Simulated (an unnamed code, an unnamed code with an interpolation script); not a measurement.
# G0W0 band structure of NaTaO3 (P4/mbm), part 2 of 3

G0W0 gives levels on a mesh alone; what do the bands of NaTaO3 (P4/mbm) look like between the points?

unnamed code; LDA, Wannier functions and G0W0, plane waves, PAW. Known limits of the many-body steps: not at the basis limit; no spin-orbit coupling; coarse k mesh.

So far. Step 2 (LDA bands): The gap is indirect, with the least direct gap 0.16 eV higher. Step 3 (Wannier functions (O:2p Ta:5d) on 8×8×8): Near the gap the model misses directly solved bands by 0.5 meV r.m.s. and by 9 meV at most in the window tested. This tests the starting bands, not the corrections carried with them.

### 4. G0W0 at every point of the mesh: 4×4×4 mesh, 505 empty bands, screening to 150 eV, PAW set soft_1 files

Now the one-shot GW correction: screening in the RPA, then the self-energy of the levels asked for.

This step: G0W0 on LDA, plane waves, PAW; PAW set soft_1.

File input.yaml:

```yaml
crystal:
  lattice:
    - [5.5503, 0.0, 0.0]
    - [0.0, 5.5503, 0.0]
    - [0.0, 0.0, 3.9335]
  atoms:
    - { symbol: Na, position: [0.0, 0.5, 0.5] }
    - { symbol: Na, position: [0.5, 0.0, 0.5] }
    - { symbol: Ta, position: [0.0, 0.0, 0.0] }
    - { symbol: Ta, position: [0.5, 0.5, 0.0] }
    - { symbol: O, position: [0.0, 0.0, 0.5] }
    - { symbol: O, position: [0.5, 0.5, 0.5] }
    - { symbol: O, position: [0.2741, 0.7741, 0.0] }
    - { symbol: O, position: [0.2259, 0.2741, 0.0] }
    - { symbol: O, position: [0.7259, 0.2259, 0.0] }
    - { symbol: O, position: [0.7741, 0.7259, 0.0] }
kpoints:
  mp_grid: { grid: [4, 4, 4] }
hamiltonian:
  xc: lda
  pseudopotentials: { kind: paw, paw: { folder: soft_1 }, xc_functional: pbe }
scf:
  occupations: { method: fixed }
gw:
  n_empty_bands: 505
  ecut_chi: 150.0
  qp_bands: [v18, c6]
  screening: { model: contour_deformation }
```

Started as:

```console
dft run input.yaml --threads 2 --pin off --max-ram 92160MiB --backend cuda --events-out ev --progress --plain --runs-dir out --devices 1 --max-vram 13GiB
```

Numbers of over 12 decimals in the logs are rounded to 6 here.

What it wrote:

```text
GPUs: using 1 of 1 available (devices: 1).
[...]
GPU FFT provider: cuFFT
GPU libraries: cuBLAS 13.8.2, cuFFT 12.4.0, cuSOLVER 12.3.4
Crystal: 10 atoms, lattice volume = 121.175 Å³
Basis set: ecut = 420 eV, 2393 PW (Γ)
Bands: 50, of which v1, the nominal top of the filled ones, is band 40 counted from 1 (39 counted from 0)
Symmetry: 16 space group operations
[...]
k-points: 18 of 64
[...]
GPU buffer pool allocated for 43200 grid points (all kernels)
[...]
SCF iter   1: F=—  HF=-25644.482792 eV  |F-HF|=—  |Δ(HF+E_count)|=         —  Δρ=6.63e-2  dr2=3.29e0  ethr=3.10e-3  ⟨swp⟩=4.0  Hψ=2847  notcnv=0  defer=97
[...]
SCF iter  10: F=-25643.412227 eV  HF=-25643.412227 eV  |F-HF|=2.27e-9  |Δ(HF+E_count)|=   2.91e-8  Δρ=1.75e-6  dr2=3.10e-9  ethr=1.25e-10  ⟨swp⟩=10.6  Hψ=2641  notcnv=0
SCF 1 converged in 10 iterations: F = -25643.412227 eV  dr2 = 3.10e-9
[...]
G₀W₀ screening: q 1/18
[... further progress lines ...]
SCF converged after 10 iterations
Free energy (F): -25643.412227 eV
[...]
Internal energy: -25643.412227 eV  (E = F + TS)
E sigma→0 (E₀):  -25643.412227 eV
Fermi energy:    7.340833 eV
[...]
--- Band table (eV; the first three rows and the last of 18) ---
  k-point 0: bands = [... 36 lower, 6.5985, 6.6165, 6.6165, 7.1850, 9.5914, 9.5914, 9.6586, 12.0262, ... 6 higher]
  k-point 1: bands = [... 36 lower, 6.5475, 6.7438, 6.7438, 7.2039, 9.7087, 11.1558, 11.1558, 13.0633, ... 6 higher]
  k-point 2: bands = [... 36 lower, 6.5443, 7.2196, 7.3408, 7.3408, 9.7601, 12.5475, 12.5475, 13.6586, ... 6 higher]
  k-point 17: bands = [... 36 lower, 5.7575, 5.7575, 7.3118, 7.3118, 12.4859, 12.4859, 12.6053, 12.6053, ... 6 higher]
--- G₀W₀: contour deformation, 7 samples at zero and on the imaginary axis and 2 off it, 64 q-points, 505 empty bands' worth ---
  eigenvalues of the whole cell's RPA ε∞ on this k-mesh (on a slab, of 1 + 4πα/V) = 5.1893, 5.1893, 5.3759; static W/v taken at q = 0 is 0.189571
  bands read: the sum over 545 bands ends inside a degenerate multiplet in 9 slots, whose members it reads at an even weight; the widest, k=6: bands 545 to 546 (counted from 1) at 1/2 each
    ik  band        ε_KS         Σx   Σc(E_QP)       V_xc       Z   E_QP_lin       E_QP  E_QP is
     0    23      1.7418   -26.0181     5.5658   -19.9425  0.6879     1.2247     1.2321  root
     0    24      1.7660   -26.6724     5.4823   -20.7117  0.6916     1.2814     1.2876  root
     0    25      2.3423   -22.3008     5.3136   -16.5296  0.6558     1.8931     1.8847  root
     0    26      4.4630   -23.3292     4.4960   -18.3508  0.6968     3.9723     3.9806  root
     0    27      4.4630   -23.3292     4.4960   -18.3508  0.6968     3.9723     3.9806  root
     0    28      4.6181   -25.2883     4.9224   -19.7204  0.7128     3.9615     3.9727  root
     0    29      4.6181   -25.2883     4.9224   -19.7204  0.7128     3.9615     3.9727  root
     0    30      4.6273   -25.3726     4.9532   -19.7766  0.7102     3.9745     3.9846  root
     0    31      5.4132   -24.1035     4.7296   -18.7824  0.7134     4.8125     4.8217  root
     0    32      5.4132   -24.1035     4.7296   -18.7824  0.7134     4.8125     4.8217  root
     0    33      5.7534   -27.8123     4.6557   -22.5581  0.7443     5.1483     5.1549  root
     0    34      6.2304   -25.0872     4.5395   -20.0453  0.7197     5.7225     5.7279  root
     0    35      6.2607   -25.1700     4.5534   -20.1067  0.7209     5.7453     5.7508  root
     0    36      6.2607   -25.1700     4.5534   -20.1067  0.7209     5.7453     5.7508  root
[...]
17    42     12.4859   -15.3958    -5.1037   -21.6957  0.7461    13.7149    13.6822  root
    17    43     12.6053   -15.4585    -5.1508   -21.8079  0.7440    13.8395    13.8039  root
    17    44     12.6053   -15.4585    -5.1508   -21.8079  0.7440    13.8395    13.8039  root
    17    45     14.0018   -15.1202    -6.0892   -22.3997  0.7152    15.2391    15.1921  root
    17    46     14.0018   -15.1202    -6.0892   -22.3997  0.7152    15.2391    15.1921  root
```

It took 2.1 min on 1 × NVIDIA H100 80GB HBM3 (shared by 6 runs) with 2 threads of AMD EPYC 7R13 (Zen 3), shared host; peak memory 1.8 GiB; 3.6 min of CPU time.

This step gave:

| Quantity | Value |
| --- | --- |
| bands summed | 545 |
| RPA ε∞ on this mesh (eigenvalues) | 5.189, 5.189, 5.376 |
| plane waves in the screening matrix | 487 |
| q-points in the mesh | 64 |
| G0W0 gap on the mesh | 3.758 eV |
| k of the valence top | 0, 0, -0.5 |
| k of the conduction bottom | 0, 0, 0 |
| starting gap on the mesh | 2.251 eV |
| Z at the valence top | 0.7287 |
| Z at the conduction bottom | 0.7970 |
| least direct G0W0 gap on the computed points | 3.925 eV |

The gap on the mesh goes from 2.25 eV to 3.76 eV, a correction of +1.51 eV. Between the two edge states, bare exchange in place of the xc potential would open the gap by 10.60 eV, and correlation takes back 9.09 eV.

### 5. Interpolating the corrections

A script adds the corrections, carried to the Wannier functions and back, to the LDA levels, along the path and on a 9×9×13 mesh.

```
G0W0 gap over the zone     : 3.758 eV
valence top at             : Z
conduction bottom at       : Γ
starting gap over the zone : 2.251 eV
least direct G0W0 gap      : 3.925 eV
G0W0 gap on the mesh       : 3.758 eV
valence width, start       : 5.674 eV
valence width, G0W0        : 5.752 eV
gap by a rigid shift       : 3.758 eV
```

Levels solved directly plus the interpolated quasiparticle correction. Limits: finite bands, cutoff and mesh; no spin-orbit coupling; coarse k mesh. Quasiparticle bands along the path, in eV, zero at the valence-band top of each set:

| point | band 37 | band 38 | band 39 | band 40 | band 41 |
| --- | --- | --- | --- | --- | --- |
| Γ | -0.80 | -0.78 | -0.78 | -0.17 | 3.76 |
| halfway | -1.32 | -1.04 | -1.00 | -0.34 | 4.22 |
| X | -1.38 | -1.38 | -0.75 | -0.75 | 5.30 |
| halfway | -1.19 | -1.19 | -1.13 | -1.13 | 4.34 |
| M | -0.90 | -0.90 | -0.90 | -0.90 | 3.89 |
| halfway | -1.42 | -0.90 | -0.89 | -0.64 | 3.82 |
| Γ | -0.80 | -0.78 | -0.78 | -0.17 | 3.76 |
| halfway | -0.85 | -0.65 | -0.65 | -0.15 | 3.88 |
| Z | -0.85 | -0.13 | 0.00 | 0.00 | 3.94 |
| halfway | -1.06 | -0.34 | -0.21 | -0.11 | 4.78 |
| R | -0.82 | -0.82 | -0.49 | -0.49 | 6.26 |
| halfway | -1.35 | -1.35 | -0.17 | -0.17 | 6.53 |
| A | -1.75 | -1.75 | -0.03 | -0.03 | 6.74 |
| halfway | -0.68 | -0.65 | -0.63 | -0.02 | 5.45 |
| Z | -0.85 | -0.13 | 0.00 | 0.00 | 3.94 |
| jump to X | -1.38 | -1.38 | -0.75 | -0.75 | 5.30 |
| halfway | -0.90 | -0.90 | -0.63 | -0.63 | 5.96 |
| R | -0.82 | -0.82 | -0.49 | -0.49 | 6.26 |
| jump to M | -0.90 | -0.90 | -0.90 | -0.90 | 3.89 |
| halfway | -1.50 | -1.50 | -0.62 | -0.62 | 5.44 |
| A | -1.75 | -1.75 | -0.03 | -0.03 | 6.74 |

The same for LDA:

| point | band 37 | band 38 | band 39 | band 40 | band 41 |
| --- | --- | --- | --- | --- | --- |
| Γ | -0.74 | -0.72 | -0.72 | -0.16 | 2.25 |
| X | -1.29 | -1.29 | -0.69 | -0.69 | 3.76 |
| M | -0.83 | -0.83 | -0.83 | -0.83 | 2.36 |
| Γ | -0.74 | -0.72 | -0.72 | -0.16 | 2.25 |
| Z | -0.80 | -0.12 | 0.00 | 0.00 | 2.42 |
| R | -0.76 | -0.76 | -0.45 | -0.45 | 4.69 |
| A | -1.58 | -1.58 | -0.03 | -0.03 | 5.15 |
| Z | -0.80 | -0.12 | 0.00 | 0.00 | 2.42 |
| X | -1.29 | -1.29 | -0.69 | -0.69 | 3.76 |
| R | -0.76 | -0.76 | -0.45 | -0.45 | 4.69 |
| M | -0.83 | -0.83 | -0.83 | -0.83 | 2.36 |
| A | -1.58 | -1.58 | -0.03 | -0.03 | 5.15 |

Minima of the lowest conduction band, from levels solved directly at the displaced points, plus the interpolated correction; masses are left empty at degenerate points, on flat bands and where the interpolated correction rules the curvature; G0W0 masses are rough. Conduction valleys, by row:

| point | k (reciprocal lattice) | valleys in the zone | G0W0 level above the valence top (eV) | LDA level above the valence top (eV) | G0W0 principal masses (m_e) | LDA principal masses (m_e) |
| --- | --- | --- | --- | --- | --- | --- |
| Γ | 0.000 0.000 0.000 | 1 | 3.758 | 2.251 | - | - |

Second differences of levels solved directly at the displaced points, plus the interpolated correction, at the quasiparticle band edges; no spin-orbit coupling; left empty where the band is flat or the interpolated correction rules the curvature. Effective masses, by row:

| carrier | point | Cartesian direction | band | LDA mass (m_e) | G0W0 mass (m_e) |
| --- | --- | --- | --- | --- | --- |
| hole | Z | 100 | 40 | 3.053 | 2.774 |
| hole | Z | 100 | 39 | 1.628 | 1.461 |
| hole | Z | 010 | 40 | 3.053 | 2.774 |
| hole | Z | 010 | 39 | 1.628 | 1.461 |
| hole | Z | 001 | 40 | 1.087 | 0.983 |
| hole | Z | 001 | 39 | 1.087 | 0.983 |
| hole | Z | 110 | 39 | 1.091 | 0.985 |
| hole | Z | 111 | 40 | 2.814 | 2.56 |
| hole | Z | 111 | 39 | 1.074 | 0.971 |
| electron | Γ | 100 | 41 | 0.581 | 0.609 |
| electron | Γ | 100 | 42 | 0.473 | 0.498 |
| electron | Γ | 010 | 41 | 0.581 | 0.609 |
| electron | Γ | 010 | 42 | 0.473 | 0.498 |
| electron | Γ | 001 | 41 | 0.262 | 0.266 |
| electron | Γ | 001 | 42 | 0.262 | 0.266 |
| electron | Γ | 110 | 42 | 0.268 | 0.274 |
| electron | Γ | 111 | 41 | 0.743 | 0.798 |
| electron | Γ | 111 | 42 | 0.266 | 0.271 |

The density of states has structure finer than the step of the table below, so its rows give means over 0.5 eV, whole bins alone (the curve runs from -7 to 6.1 eV). Peaks (eV: height): G0W0 -5.60: 6.30, -3.10: 9.43, -1.10: 11.7; LDA -5.50: 5.99, -5.20: 5.61, -4.70: 7.00, -2.90: 9.20, -1.10: 12.1, 5.10: 6.82.

Wannier model on a dense mesh, Gaussian width 0.15 eV. Limits: finite bands, cutoff and mesh; no spin-orbit coupling; coarse k mesh. Table of density of states by energy, zero at the valence-band top of each set; means over each step; values in states/eV/cell:

| energy (eV) | G0W0 | LDA |
| --- | --- | --- |
| -6.5 | 0 | 0 |
| -6.0 | 0.709 | 0.285 |
| -5.5 | 5.11 | 4.70 |
| -5.0 | 4.19 | 4.14 |
| -4.5 | 6.33 | 6.21 |
| -4.0 | 6.23 | 5.81 |
| -3.5 | 6.89 | 6.68 |
| -3.0 | 8.17 | 8.10 |
| -2.5 | 4.77 | 5.29 |
| -2.0 | 5.76 | 5.40 |
| -1.5 | 7.56 | 7.49 |
| -1.0 | 9.43 | 10.2 |
| -0.5 | 5.05 | 5.67 |
| 0.0 | 1.80 | 2.03 |
| 0.5 | 0.00372 | 0.00429 |
| 1.0 | 0 | 0 |
| 1.5 | 0 | 0 |
| 2.0 | 0 | 0.0516 |
| 2.5 | 0 | 1.000 |
| 3.0 | 0 | 1.61 |
| 3.5 | 0.0462 | 1.88 |
| 4.0 | 0.974 | 2.33 |
| 4.5 | 1.55 | 3.30 |
| 5.0 | 1.75 | 5.43 |
| 5.5 | 2.25 | 4.29 |

Corrections by starting level (eV, on the run's own energy scale, so only their differences matter):

| start | correction |
| --- | --- |
| -5.67 | −0.50 |
| -5.14 | −0.51 |
| -4.36 | −0.47 |
| -3.96 | −0.55 |
| -3.42 | −0.52 |
| -2.86 | −0.48 |
| -2.60 | −0.60 |
| -2.00 | −0.58 |
| -1.39 | −0.54 |
| -1.06 | −0.49 |
| -0.72 | −0.48 |
| -0.16 | −0.44 |
| 0.00 | −0.43 |
| 2.36 | +1.10 |
| 3.81 | +1.12 |
| 4.76 | +1.16 |
| 5.37 | +1.17 |
| 6.66 | +1.19 |

### 6. LDA+SOC bands, for comparison

The many-body steps leave out spin-orbit coupling, so its effect is taken from a two-component run, with twice the bands.

This step: DFT, LDA with spin-orbit coupling, plane waves, PAW; PAW set soft_1.

Edit input.yaml of step 4 so:

```diff
@@ -18,11 +18,20 @@
   mp_grid: { grid: [4, 4, 4] }
+  band_path:
+    path:
+      - [[0.0, 0.0, 0.0], [0.0, 0.5, 0.0], [0.5, 0.5, 0.0], [0.0, 0.0, 0.0], [0.0, 0.0, 0.5], [0.0, 0.5, 0.5], [0.5, 0.5, 0.5], [0.0, 0.0, 0.5]]
+      - [[0.0, 0.5, 0.0], [0.0, 0.5, 0.5]]
+      - [[0.5, 0.5, 0.0], [0.5, 0.5, 0.5]]
+    npoints: 10
 hamiltonian:
   xc: lda
-  pseudopotentials: { kind: paw, paw: { folder: soft_1 }, xc_functional: pbe }
+  pseudopotentials: { kind: paw_fr, paw: { folder: soft_1 }, xc_functional: pbe }
 scf:
-  occupations: { method: fixed }
-gw:
-  n_empty_bands: 505
-  ecut_chi: 150.0
-  qp_bands: [v18, c6]
-  screening: { model: contour_deformation }
+  occupations: { method: fermi_dirac, width: 0.02 }
+  n_extra_bands: 14
+magnetization:
+  noncollinear: true
+  spin_orbit: true
+output:
+  eigenvalues: true
+  forces: true
+  stress: true
```

What it wrote:

```text
[...]
GPUs: using 1 of 1 available (devices: 1).
[...]
non-collinear run that drives no moment, with spin-orbit: no starting moment large enough to seed its density (crystal.atoms[].spin), no starting occupations that ask for one, no magnetisation constraint and no magnetic field, so the semilocal B_xc is pinned to zero
[...]
GPU FFT provider: cuFFT
GPU libraries: cuBLAS 13.8.2, cuFFT 12.4.0, cuSOLVER 12.3.4
Crystal: 10 atoms, lattice volume = 121.175 Å³
Basis set: ecut = 420 eV, 2393 PW (Γ)
Bands: 94, of which v1, the nominal top of the filled ones, is band 80 counted from 1 (79 counted from 0)
Symmetry: 16 space group operations + 16 with time reversal
[...]
k-points: 18 of 64
Projection manifold: j_resolved (fully-relativistic pseudo-atomic orbitals)
[...]
GPU buffer pool allocated for 43200 grid points (all kernels)
[...]
SCF iter   1: F=—  HF=-25687.837894 eV  |F-HF|=—  |Δ(HF+E_count)|=         —  Δρ=6.59e-2  dr2=3.30e0  dr2_m=0.00e0 (ungated)  ethr=3.10e-3  |M|=0.00e0 ∫|m|=0.00e0 μB  |m|>n=0.0e0 m-floor=0.0e0 τ_xc=0.0e0  β_m=0.30  ⟨swp⟩=6.5  Hψ=3763  notcnv=0  defer=10
[...]
spin=Noncollinear: Resta preconditioning applied to the charge; magnetization (m_x, m_y, m_z) channels mix plain (no charge-response kernel on spin).
[...]
site 6: m = (+0.0000, +0.0000, +0.0000) μB, |m| = 0.0000 μB  (R = 0.81 Å)
  site 7: m = (+0.0000, +0.0000, +0.0000) μB, |m| = 0.0000 μB  (R = 0.81 Å)
  site 8: m = (+0.0000, +0.0000, +0.0000) μB, |m| = 0.0000 μB  (R = 0.81 Å)
  site 9: m = (+0.0000, +0.0000, +0.0000) μB, |m| = 0.0000 μB  (R = 0.81 Å)
Free energy (F): -25686.778153 eV
[...]
Internal energy: -25686.778153 eV  (E = F + TS)
E sigma→0 (E₀):  -25686.778153 eV
Fermi energy:    8.409997 eV
[...]
--- Forces (eV/Å), atoms counted from 1 ---
  atom   1  Na    -0.00000000     0.00000000     0.00000000
  atom   2  Na     0.00000000    -0.00000000     0.00000000
  atom   3  Ta     0.00000000     0.00000000     0.00000000
  atom   4  Ta     0.00000000    -0.00000000     0.00000000
  atom   5  O      0.00000000     0.00000000     0.00000000
  atom   6  O      0.00000000    -0.00000000     0.00000000
  atom   7  O      0.07644301     0.07644301     0.00000000
  atom   8  O     -0.07644301     0.07644301     0.00000000
  atom   9  O     -0.07644301    -0.07644301     0.00000000
  atom  10  O      0.07644301    -0.07644301     0.00000000
  max |Σ_I F_I| component: 0.00e0 eV/Å
--- Stress (GPa, compression-positive) ---
       -4.303993       0.000000       0.000000
        0.000000      -4.303993       0.000000
        0.000000       0.000000      -3.468977
  P = ⅓ Tr σ = -4.0257 GPa (-40.257 kbar)
--- Band table (eV; the first three rows and the last of 18) ---
  k-point 0: bands = [... 76 lower, 6.7072, 6.7072, 7.1819, 7.1819, 9.4543, 9.4543, 9.4966, 9.4966, ... 10 higher]
  k-point 1: bands = [... 76 lower, 6.7559, 6.7559, 7.2010, 7.2010, 9.6883, 9.6883, 11.0305, 11.0305, ... 10 higher]
  k-point 2: bands = [... 76 lower, 7.3319, 7.3319, 7.3438, 7.3438, 9.7492, 9.7492, 12.4180, 12.4180, ... 10 higher]
  k-point 17: bands = [... 76 lower, 7.3085, 7.3085, 7.3085, 7.3085, 12.3912, 12.3912, 12.3912, 12.3912, ... 10 higher]
[key lines of the parts left out:]
SCF converged after 9 iterations
Magnetization: |M| = 0.0000 μB,  M = (+0.0000, +0.0000, +0.0000) μB
```

Wall time 22 s (1 × NVIDIA H100 80GB HBM3 (shared by 6 runs) with 2 threads); peak memory 1.7 GiB; 37 s of CPU time.

This step gave:

```
pressure             : -4.026 GPa
filled bands         : 80
gap                  : 2.110 eV
valence top at       : Z
conduction bottom at : Γ
least direct gap     : 2.272 eV
```

The gap stands −0.14 eV against LDA.

(Part 2 of 3 ends here.)

[Paths, hosts, dates, memory and timing lines, banners, echoed tables and standing remarks are left out of the program output.]

[Logs are printed without paths, hosts, clocks, repeated set-up lines and the standing remarks that a program may print on its own settings, such as how far it seeks lower states.]

[Runs of the session that timed out or met a known fault of the program may be left out.]

[Hosts, paths, dates, database ids (printed as entryN), source tags and the programs' standing remarks are cut or masked in the printed files.]
